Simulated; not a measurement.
**CaF2 (Fluorite, Fm-3m): the dielectric response against the k mesh**

Aim: how dense a k mesh do ε∞ and the zone-centre modes of CaF2 (Fluorite, Fm-3m) need?

Method: DFT LDA, scalar-relativistic, plane waves, PAW; PAW set soft_1.

**1. Set-up**

It takes space group Fm-3m (No. 225, cubic). Conventional cell: a = 5.462 Å, b = 5.462 Å, c = 5.462 Å, α = 90.00°, β = 90.00°, γ = 90.00°. Nearest to F lie 4 Ca at 2.37 Å. Nearest to Ca lie 8 F at 2.37 Å. Farther neighbours and most contacts between anions are not listed.

**2. Bringing the structure to rest**

The cell and atoms are relaxed, since residual forces and stress would shift the frequencies.

File input.yaml:

```yaml
crystal:
  lattice:
    - [0.0, 2.731, 2.731]
    - [2.731, 0.0, 2.731]
    - [2.731, 2.731, 0.0]
  atoms:
    - { symbol: F, position: [0.25, 0.25, 0.25] }
    - { symbol: F, position: [0.75, 0.75, 0.75] }
    - { symbol: Ca, position: [0.0, 0.0, 0.0] }
kpoints:
  mp_grid: { grid: [8, 8, 8] }
hamiltonian:
  xc: lda
  pseudopotentials: { kind: paw, paw: { folder: soft_1 }, xc_functional: pbe }
scf:
  occupations: { method: gaussian, width: 0.02 }
output:
  forces: true
  stress: true
  eigenvalues: true
relax:
  adjacent_minimum: "off"
  f_tol: 0.005
  max_steps: 80
  cell: { stress_tol: 0.05 }
```

The run is started by

```sh
$ dft run input.yaml --threads 4 --pin off --max-ram 10240MiB --backend cpu --events-out ev --progress --plain --runs-dir out
```

Numbers of over 12 decimals in the logs are rounded to 6 here.

Log:

```text
Engine: dft, x86_64-unknown-linux-gnu
Pseudopotentials: kind: paw
Pseudopotential: F, paw, valence charge 7, recommended cutoff 420 eV (normal), soft_1/F.paw
Pseudopotential: Ca, paw, valence charge 10, recommended cutoff 420 eV (normal), soft_1/Ca.paw
Functional definition: SPW92
  exchange = slater_x
  correlation = pw_c
Crystal: 3 atoms, lattice volume = 40.738 Å³
Basis set: ecut = 420 eV, 821 PW (Γ)
Bands: 16, of which v1, the nominal top of the filled ones, is band 12 counted from 1 (11 counted from 0)
Symmetry: 48 space group operations
Space group: Fm-3m (ITA 225), of the structure as read, at distance tolerance 3.4e-5 Å
k-points: 29 of 512
Non-local potential: F, projectors of the file, l = 0: 2, l = 1: 2, l = 2: 1
Non-local potential: Ca, projectors of the file, l = 0: 3, l = 1: 2, l = 2: 2
PAW form: soft (Blöchl's): semilocal exchange-correlation on the pseudo side does not see the compensation charge
PAW frozen core: F, regenerated for the run's functional, and the local potential with it (the file was generated under x = pbe(κ = 0.804, μ = 0.219515), c = pbe(β = 0.066725))
PAW frozen core: Ca, regenerated for the run's functional, and the local potential with it (the file was generated under x = pbe(κ = 0.804, μ = 0.219515), c = pbe(β = 0.066725))
PAW one-centre angular grid: F, 110 points (default); XC on 64 Gauss nodes
PAW one-centre angular grid: Ca, 110 points (default); XC on 64 Gauss nodes
Initial density: superposition of atomic densities (chi_scale 0.1, normalization cell, long waves kept (reshape's long-wave potential 0.00 eV rms))
Initial wavefunctions: pseudopotential atomic-orbital guess
Functional: x = slater, c = lda
SCF iter   1: F=—  HF=-3370.083689 eV  |F-HF|=—  |Δ(HF+E_count)|=         —  Δρ=1.79e-1  dr2=1.23e1  ethr=3.10e-3  ⟨swp⟩=6.4  Hψ=2934  notcnv=0
preconditioner: auto → none  [insulator: Δε(μ)=3.983 eV  Ē_g=15.540 eV  σ=0.020 eV  W_gap=1.00  n_scr=14 (ndim 8)  ℏωp=27.3 eV  f_vac=0.000  D(μ)=0.00/eV (n_scr^D=0)  ε∞_Penn≈4.1]
SCF iter   2: F=—  HF=-3366.688719 eV  |F-HF|=—  |Δ(HF+E_count)|=    3.39e0  Δρ=4.38e-2  dr2=4.16e-1  ethr=3.10e-3  ⟨swp⟩=3.9  Hψ=1337  notcnv=0
SCF iter   3: F=—  HF=-3366.593306 eV  |F-HF|=—  |Δ(HF+E_count)|=   9.54e-2  Δρ=1.06e-2  dr2=2.67e-2  ethr=1.73e-3  ⟨swp⟩=2.1  Hψ=764  notcnv=0
SCF iter   4: F=—  HF=-3366.600298 eV  |F-HF|=—  |Δ(HF+E_count)|=   6.99e-3  Δρ=1.59e-3  dr2=9.69e-4  ethr=1.11e-4  ⟨swp⟩=3.0  Hψ=901  notcnv=0
SCF iter   5: F=—  HF=-3366.600597 eV  |F-HF|=—  |Δ(HF+E_count)|=   2.99e-4  Δρ=2.95e-4  dr2=2.40e-5  ethr=4.04e-6  ⟨swp⟩=2.1  Hψ=930  notcnv=0
SCF iter   6: F=—  HF=-3366.600589 eV  |F-HF|=—  |Δ(HF+E_count)|=   8.31e-6  Δρ=3.20e-5  dr2=2.43e-7  ethr=9.98e-8  ⟨swp⟩=2.0  Hψ=807  notcnv=0
SCF iter   7: F=-3366.600589 eV  HF=-3366.600589 eV  |F-HF|=7.21e-9  |Δ(HF+E_count)|=   6.05e-8  Δρ=3.74e-6  dr2=7.89e-9  ethr=4.17e-10  ⟨swp⟩=5.4  Hψ=2236  notcnv=0
SCF 1 converged in 7 iterations: F = -3366.600589 eV  dr2 = 7.89e-9
  greatest PAW one-centre occupation: 0.996 electrons in one spin orbital (limit 2), on the Ca atom at site 2 (counted from 0), in its partial waves of l = 0
relax step   1: F+E_penalty+E_count = -3366.60058861 eV  Δ(F+E_penalty+E_count) = +0.000e0 eV  max|allowed force component| = 7.324e-18 eV/Å  Δτ_max = 0.0000 Å  P = -6.478 GPa  Ω = 40.738 Å³  (7 SCF iters, dr2 threshold 1.00e-7 eV, accepted)
Crystal: 3 atoms, lattice volume = 38.184 Å³
Basis set: ecut = 420 eV, 725 PW (Γ)
Initial density: handed on by an earlier stage of this run
Initial wavefunctions: those handed on with the density
iter 1 solved again at ethr=5.97e-5 eV; its pass at ethr=3.10e-3 eV (dr2=1.43e-2 eV) is discarded
SCF iter   1: F=—  HF=-3366.675613 eV  |F-HF|=—  |Δ(HF+E_count)|=         —  Δρ=4.82e-3  dr2=1.45e-2  ethr=5.97e-5  ⟨swp⟩=1.1  Hψ=2887  notcnv=0
preconditioner: auto → none  [insulator: Δε(μ)=7.235 eV  Ē_g=18.392 eV  σ=0.020 eV  W_gap=1.00  n_scr=14 (ndim 8)  ℏωp=28.2 eV  f_vac=0.088  D(μ)=0.00/eV (n_scr^D=0)  ε∞_Penn≈3.3]
SCF iter   2: F=—  HF=-3366.670104 eV  |F-HF|=—  |Δ(HF+E_count)|=   5.51e-3  Δρ=3.87e-3  dr2=2.86e-3  ethr=5.97e-5  ⟨swp⟩=2.8  Hψ=873  notcnv=0
SCF iter   3: F=—  HF=-3366.669448 eV  |F-HF|=—  |Δ(HF+E_count)|=   6.56e-4  Δρ=1.21e-3  dr2=5.36e-4  ethr=1.19e-5  ⟨swp⟩=2.0  Hψ=895  notcnv=0
SCF iter   4: F=—  HF=-3366.669310 eV  |F-HF|=—  |Δ(HF+E_count)|=   1.38e-4  Δρ=3.12e-4  dr2=2.08e-5  ethr=2.23e-6  ⟨swp⟩=2.0  Hψ=743  notcnv=0
SCF iter   5: F=—  HF=-3366.669311 eV  |F-HF|=—  |Δ(HF+E_count)|=   5.77e-7  Δρ=3.59e-5  dr2=2.26e-7  ethr=1.25e-9  ⟨swp⟩=4.3  Hψ=2273  notcnv=0
SCF iter   6: F=-3366.669311 eV  HF=-3366.669311 eV  |F-HF|=2.54e-9  |Δ(HF+E_count)|=   1.18e-7  Δρ=2.91e-6  dr2=2.89e-9  ethr=9.43e-10  ⟨swp⟩=2.2  Hψ=1534  notcnv=0
SCF 2 converged in 6 iterations: F = -3366.669311 eV  dr2 = 2.89e-9
relax step   2: F+E_penalty+E_count = -3366.66931081 eV  Δ(F+E_penalty+E_count) = -6.872e-2 eV  max|allowed force component| = 3.084e-17 eV/Å  Δτ_max = 0.0000 Å  P = -0.798 GPa  Ω = 38.184 Å³  energy of the carried Pulay correction = +8.255e-3 eV  (6 SCF iters, dr2 threshold 3.00e-7 eV, accepted)
Crystal: 3 atoms, lattice volume = 37.851 Å³
iter 1 solved again at ethr=1.06e-6 eV; its pass at ethr=3.10e-3 eV (dr2=2.55e-4 eV) is discarded
SCF iter   1: F=—  HF=-3366.671281 eV  |F-HF|=—  |Δ(HF+E_count)|=         —  Δρ=6.37e-4  dr2=2.57e-4  ethr=1.06e-6  ⟨swp⟩=2.1  Hψ=2850  notcnv=0
preconditioner: auto → none  [insulator: Δε(μ)=7.354 eV  Ē_g=18.523 eV  σ=0.020 eV  W_gap=1.00  n_scr=14 (ndim 8)  ℏωp=28.3 eV  f_vac=0.092  D(μ)=0.00/eV (n_scr^D=0)  ε∞_Penn≈3.3]
SCF iter   2: F=—  HF=-3366.671181 eV  |F-HF|=—  |Δ(HF+E_count)|=   1.00e-4  Δρ=4.95e-4  dr2=4.79e-5  ethr=1.06e-6  ⟨swp⟩=2.0  Hψ=891  notcnv=0
SCF iter   3: F=—  HF=-3366.671170 eV  |F-HF|=—  |Δ(HF+E_count)|=   1.02e-5  Δρ=1.76e-4  dr2=1.05e-5  ethr=2.00e-7  ⟨swp⟩=2.0  Hψ=783  notcnv=0
SCF iter   4: F=—  HF=-3366.671168 eV  |F-HF|=—  |Δ(HF+E_count)|=   2.72e-6  Δρ=4.41e-5  dr2=4.21e-7  ethr=4.37e-8  ⟨swp⟩=2.0  Hψ=631  notcnv=0
SCF iter   5: F=-3366.671168 eV  HF=-3366.671168 eV  |F-HF|=2.33e-9  |Δ(HF+E_count)|=   8.44e-9  Δρ=4.99e-6  dr2=4.64e-9  ethr=1.25e-9  ⟨swp⟩=4.9  Hψ=1849  notcnv=0
SCF 3 converged in 5 iterations: F = -3366.671168 eV  dr2 = 4.64e-9
relax step   3: F+E_penalty+E_count = -3366.67116771 eV  Δ(F+E_penalty+E_count) = -1.857e-3 eV  max|allowed force component| = 4.780e-17 eV/Å  Δτ_max = 0.0000 Å  P = +0.094 GPa  Ω = 37.851 Å³  energy of the carried Pulay correction = +9.372e-3 eV  (5 SCF iters, dr2 threshold 3.00e-7 eV, accepted)
[...]
relax step   4: F+E_penalty+E_count = -3366.67106057 eV  Δ(F+E_penalty+E_count) = +1.071e-4 eV  max|allowed force component| = 4.356e-17 eV/Å  Δτ_max = 0.0000 Å  P = -0.001 GPa  Ω = 37.886 Å³  energy of the carried Pulay correction = +9.255e-3 eV  (4 SCF iters, dr2 threshold 2.21e-8 eV, accepted)
[...]
relax step   5: F+E_penalty+E_count = -3366.66516117 eV  Δ(F+E_penalty+E_count) = +5.899e-3 eV  max|allowed force component| = 3.624e-17 eV/Å  Δτ_max = 0.0000 Å  P = -0.343 GPa  Ω = 37.886 Å³  stress off target by 3.43e-1 GPa  SCF on the basis re-selected at this cell (its energy is not comparable with the rows above)  (6 SCF iters)
[...]
relax step   6: F+E_penalty+E_count = -3366.66570482 eV  Δ(F+E_penalty+E_count) = -5.437e-4 eV  max|allowed force component| = 3.816e-17 eV/Å  Δτ_max = 0.0000 Å  P = +0.004 GPa  Ω = 37.760 Å³  energy of the carried Pulay correction = +4.104e-4 eV  (4 SCF iters, dr2 threshold 2.95e-7 eV, accepted)
iter 1 solved again at ethr=8.85e-7 eV; its pass at ethr=3.10e-3 eV (dr2=2.13e-4 eV) is discarded
SCF iter   1: F=—  HF=-3366.665323 eV  |F-HF|=—  |Δ(HF+E_count)|=         —  Δρ=2.85e-5  dr2=7.75e-8  ethr=8.85e-7  ⟨swp⟩=2.2  Hψ=3951  notcnv=0
eigensolver tolerance schedule: the retry pair's looser diagonalisation over-reported the residual by 2741.51 of it (diagonalisation noise at 3.61 of the residual, at the tolerance the schedule requests for it); recorded, not acted on — ethr = c·dr2/N_el stays at c = 1.0e-1
preconditioner: auto → none  [insulator: Δε(μ)=7.379 eV  Ē_g=18.548 eV  σ=0.020 eV  W_gap=1.00  n_scr=14 (ndim 8)  ℏωp=28.3 eV  f_vac=0.092  D(μ)=0.00/eV (n_scr^D=0)  ε∞_Penn≈3.3]
SCF iter   2: F=—  HF=-3366.665324 eV  |F-HF|=—  |Δ(HF+E_count)|=   1.15e-6  Δρ=1.21e-5  dr2=1.90e-8  ethr=3.23e-10  ⟨swp⟩=2.3  Hψ=845  notcnv=0
SCF iter   3: F=—  HF=-3366.665324 eV  |F-HF|=—  |Δ(HF+E_count)|=   1.52e-9  Δρ=5.25e-6  dr2=4.94e-9  ethr=7.92e-11  ⟨swp⟩=2.0  Hψ=629  notcnv=0
SCF iter   4: F=—  HF=-3366.665324 eV  |F-HF|=—  |Δ(HF+E_count)|=   1.40e-9  Δρ=1.14e-6  dr2=2.92e-10  ethr=2.06e-11  ⟨swp⟩=2.0  Hψ=783  notcnv=0
SCF iter   5: F=-3366.665324 eV  HF=-3366.665324 eV  |F-HF|=4.55e-13  |Δ(HF+E_count)|=  6.50e-11  Δρ=2.17e-7  dr2=5.85e-12  ethr=1.00e-12  ⟨swp⟩=4.0  Hψ=2212  notcnv=0
SCF 7 converged in 5 iterations: F = -3366.665324 eV  dr2 = 5.85e-12
relax step   7: F+E_penalty+E_count = -3366.66532407 eV  Δ(F+E_penalty+E_count) = +3.808e-4 eV  max|allowed force component| = 4.048e-17 eV/Å  Δτ_max = 0.0000 Å  P = -0.009 GPa  Ω = 37.760 Å³  stress off target by 8.84e-3 GPa  SCF on the basis re-selected at this cell (its energy is not comparable with the rows above)  (5 SCF iters)
basis re-selected at this cell: Δ(F+E_penalty+E_count) = +3.808e-4 eV, ΔP = -0.013 GPa vs the last step (what re-selecting the basis moved, of the pressure what is left beyond the Pulay correction that the steps carried, after the strain that the cell walked since its last selection, with what the two solves' SCF thresholds leave and, on support functions, any second-order correction that the steps lacked; it is no m [...]
SCF converged after 5 iterations
Free energy (F): -3366.665324 eV
Harris-Foulkes:  -3366.665324 eV  (|F-HF|=4.55e-13)
Internal energy: -3366.665324 eV  (E = F + TS)
E sigma→0 (E₀):  -3366.665324 eV
Fermi energy:    7.353780 eV
--- Per-component energies (eV) ---
  E_band       = -173.708003
  E_kinetic    = 650.170022
  E_local      = -1737.758299  (includes V_loc(G=0)·N_el)
  E_nonlocal   = 272.366247
  E_hartree    = 609.317884
  E_xc         = -278.946265
  E_vxc        = -355.805441  (∫ρ·V_xc dr)
  E_paw        = -1207.081408  (= ΣΔE_a)
  E_vpaw       = -221.317701  (= ΣTr[D̂ρ^β])
  E_aug_tail   = 0.001427  (compensation charges beyond the density's cutoff)
  E_ewald      = -1675.244601
  E_core_change = 0.509669  (= ΣΔE_core)
  E_smearing   = -0.000000  (= −TS)
  E_closure    = -0.000000  (closes the sum)
  Σ components = -3366.665324   (vs F -3366.665324, Δ=0.00e0)
--- Forces (eV/Å), atoms counted from 1 ---
  atom   1  F     -0.00000000     0.00000000     0.00000000
  atom   2  F      0.00000000    -0.00000000    -0.00000000
  atom   3  Ca    -0.00000000     0.00000000     0.00000000
  max |Σ_I F_I| component: 1.39e-17 eV/Å
--- Stress (GPa, compression-positive) ---
       -0.008836       0.000000      -0.000000
        0.000000      -0.008836      -0.000000
       -0.000000       0.000000      -0.008836
  P = ⅓ Tr σ = -0.0088 GPa (-0.088 kbar)
--- Band table (eV; the first three rows and the last of 29) ---
  k-point 0: bands = [... 8 lower, 1.2480, 3.3924, 3.3924, 3.3924, 11.0432, 12.9857, 12.9857, 15.4658]
  k-point 1: bands = [... 8 lower, 1.4060, 3.1872, 3.3106, 3.3106, 11.4616, 13.0275, 13.0275, 15.2935]
  k-point 2: bands = [... 8 lower, 1.7776, 2.7606, 3.1069, 3.1069, 12.3835, 13.1244, 13.1244, 15.0115]
  k-point 28: bands = [... 8 lower, 2.5204, 2.5204, 3.3390, 3.5610, 12.1030, 13.6812, 13.9825, 13.9825]
--- Relaxed structure (5 steps of the walk, 5 accepted, 2 SCFs on fresh bases) ---
  F+E_penalty+E_count = -3366.66532407 eV   max|allowed force component| = 4.048e-17 eV/Å   (the final SCF, on the basis selected at the relaxed cell)
  cell:  # Å, volume = 37.7599 Å³
    - [0, 2.662769, 2.662769]
    - [2.662769, 0, 2.662769]
    - [2.662769, 2.662769, 0]
  atoms:
    - { symbol: F, position: [0.25, 0.25, 0.25] }
    - { symbol: F, position: [0.75, 0.75, 0.75] }
    - { symbol: Ca, position: [0, 0, 0] }
```

Run time: 2.4 s. Hardware: 4 threads of AMD EPYC 7B13 (Zen 3), shared host; peak memory 0.37 GiB.

Step by step:

```csv
step,energy less that of the first step (eV),largest force component (eV/Å),pressure (GPa),volume (Å³)
1,0.0000,0.0000,-6.48,40.74
2,-0.0687,0.0000,-0.80,38.18
3,-0.0706,0.0000,0.09,37.85
4,-0.0705,0.0000,0.00,37.89
5*,-0.0646,0.0000,-0.34,37.89
6,-0.0651,0.0000,0.00,37.76
7*,-0.0647,0.0000,-0.01,37.76
```

Relaxation steps marked * repeat the geometry before them on a plane-wave basis chosen anew for their cell, so energy and pressure can jump there.

The run keeps the 48 symmetry operations that it works with, so distortions that break them were not tested.

```csv
"conventional cell, symmetrised",before,after,change
a (Å),5.462,5.326,-2.5 %
b (Å),5.462,5.326,-2.5 %
c (Å),5.462,5.326,-2.5 %
volume (Å³/atom),13.58,12.59,-7.3 %
```

Final coordinates:

```
F Ca
1.0
     0.00000    2.66277    2.66277
     2.66277    0.00000    2.66277
     2.66277    2.66277    0.00000
F Ca
2 1
Direct
  0.25000 0.25000 0.25000
  0.75000 0.75000 0.75000
  0.00000 0.00000 0.00000
```

Numbers from this step:

| Quantity | Value |
| --- | --- |
| pressure | -0.008836 GPa |
| gap on the k-mesh | 7.379 eV |
| volume per atom | 12.59 Å³ |

In this step the volume went from 13.58 to 12.59 Å³/atom.

**3. Tight relaxation**

Phonons need small forces and stress, so the relaxation is finished with tight tolerances on 8×8×8 k points.

input.yaml, the sections that differ from step 2:

```yaml
crystal:
  lattice:
    - [0.0, 2.6627688143, 2.6627688143]
    - [2.6627688143, 0.0, 2.6627688143]
    - [2.6627688143, 2.6627688143, 0.0]
  atoms:
    - { symbol: F, position: [0.25, 0.25, 0.25] }
    - { symbol: F, position: [0.75, 0.75, 0.75] }
    - { symbol: Ca, position: [0.0, 0.0, 0.0] }
scf:
  occupations: { method: fixed }
relax:
  adjacent_minimum: "off"
  f_tol: 0.001
  max_steps: 60
  cell: { stress_tol: 0.01 }
# kpoints, hamiltonian, output: as in step 2
```

Log:

```text
[...]
Crystal: 3 atoms, lattice volume = 37.760 Å³
Basis set: ecut = 420 eV, 725 PW (Γ)
Bands: 16, of which v1, the nominal top of the filled ones, is band 12 counted from 1 (11 counted from 0)
Symmetry: 48 space group operations
[...]
k-points: 29 of 512
[...]
--- Relaxed structure (1 steps of the walk, 1 accepted, 1 SCFs on fresh bases) ---
[...]
cell:  # Å, volume = 37.7599 Å³
    - [0.0, 2.6627688143, 2.6627688143]
    - [2.6627688143, 0.0, 2.6627688143]
    - [2.6627688143, 2.6627688143, 0.0]
  atoms:
    - { symbol: F, position: [0.25, 0.25, 0.25] }
    - { symbol: F, position: [0.75, 0.75, 0.75] }
    - { symbol: Ca, position: [0.0, 0.0, 0.0] }
[key lines of the parts left out:]
SCF converged after 6 iterations
Free energy (F): -3366.665324 eV
Fermi energy:    3.664294 eV
P = ⅓ Tr σ = -0.0088 GPa (-0.088 kbar)
```

It took 0.79 s on 4 threads; peak memory 0.36 GiB; 2.4 s of CPU time.

Little changed from the start: no atom moved by 0.005 Å and no cell edge by 0.1 %.

This step gave:

```yaml
pressure: -0.008833 GPa
```

The forces vanish by symmetry and the pressure is -0.009 GPa, within the tolerances set. The cell now holds 12.59 Å³/atom.

(Part 1 of 2 ends here.)

[Logs are printed without paths, hosts, clocks, repeated set-up lines and the standing remarks that a program may print on its own settings, such as how far it seeks lower states.]

[Hosts, paths, dates, database ids (printed as entryN), source tags and the programs' standing remarks are cut or masked in the printed files.]
